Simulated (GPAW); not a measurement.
# A resonance of the Ti K edge of TiPd (Pm-3m) against bond length

The cell was scaled uniformly, with the atoms at fixed fractional places, and the Ti K spectrum of atom 2 (8 Pd at 2.75 Å and 6 Ti at 3.18 Å (cube and octahedron, as in bcc, site symmetry m-3m) at V × 1) was computed each time (GPAW, LDA, excited-electron core hole (neutral cell), 8-atom cell with 5.5 Å between holes, 6×6×6 k points, dipole transitions, Gaussian full width 0.94 eV up to 4 eV, rising linearly to 3.5 eV at 25 eV). One of the maxima over 12 eV that can be followed through the series is drawn at random; its energy counts from each run's own zero, the lowest empty level, and is refined by a parabola through three grid points.

| volume | nearest distance R (Å) | maximum (eV) |
| --- | --- | --- |
| V × 0.94 | 2.698 | ? |
| V × 0.97 | 2.726 | 24.50 |
| V × 1 | 2.754 | 23.95 |
| V × 1.06 | 2.808 | 23.03 |

Q: A scattering resonance should follow E = a + b/R². Fit this to the given rows and predict the maximum at V × 0.94.

With x = 1/R²: 0.13457, 0.13185 and 0.12683 Å⁻², mean 0.13108; the mean of E is 23.827 eV. Σ(x − x̄)(E − Ē) = 0.005831 and Σ(x − x̄)² = 3.084e-05, so b = 189.1 eV Å² and a = 23.827 − 189.1 × 0.13108 = -0.96 eV. The line passes the given rows within 0.02 eV. At R = 2.698 Å, x = 0.13738 and E = 25.02 eV. The run gives 25.11 eV: the extrapolation misses by -0.09 eV, against a total move of 2.08 eV over the series. The offset a shouldn't be read as the rule's energy origin: the zero itself moves with volume. Over so small a range of R any smooth trend fits this form. Quadrupole 1s→3d transitions, which feed the pre-edge, are not in the dipole spectrum. The holes are only 5.5 Å apart, so the shape is probably not converged with cell size; no larger cell was run here.

Measured cost of this study's runs, whether or not they are used above (GPAW, LDA, TiPd, cutoff 430 eV), all on 2 MPI ranks of Arm Neoverse V2, shared host:

| run | atoms | k-mesh | spectrum's k-mesh | empty bands | core hole | wall time |
| --- | --- | --- | --- | --- | --- | --- |
| SCF | 2 | 8×8×8 | – | – | – | 6.6 s |
| core-level spectrum | 8 | 6×6×6 | 6×6×6 | 120 | XCH | 5.7 min |
| core-level spectrum | 8 | 6×6×6 | 6×6×6 | 115 | XCH | 5.6 min |
| core-level spectrum | 8 | 6×6×6 | 6×6×6 | 117 | XCH | 5.7 min |
| core-level spectrum | 8 | 6×6×6 | 6×6×6 | 124 | XCH | 6.1 min |

[Hosts, paths, dates, database ids (printed as entryN), source tags and the programs' standing remarks are cut or masked in the printed files.]

[Lists of maxima count a maximum above −3 eV only where it reaches 4 % of the highest in the window and stands out from its surroundings by 2 % of it (1.5 % where it reaches 55 %); shoulders and weaker maxima are passed over, and of the rest the first, up to two pre-edge ones and the few strongest are named.]
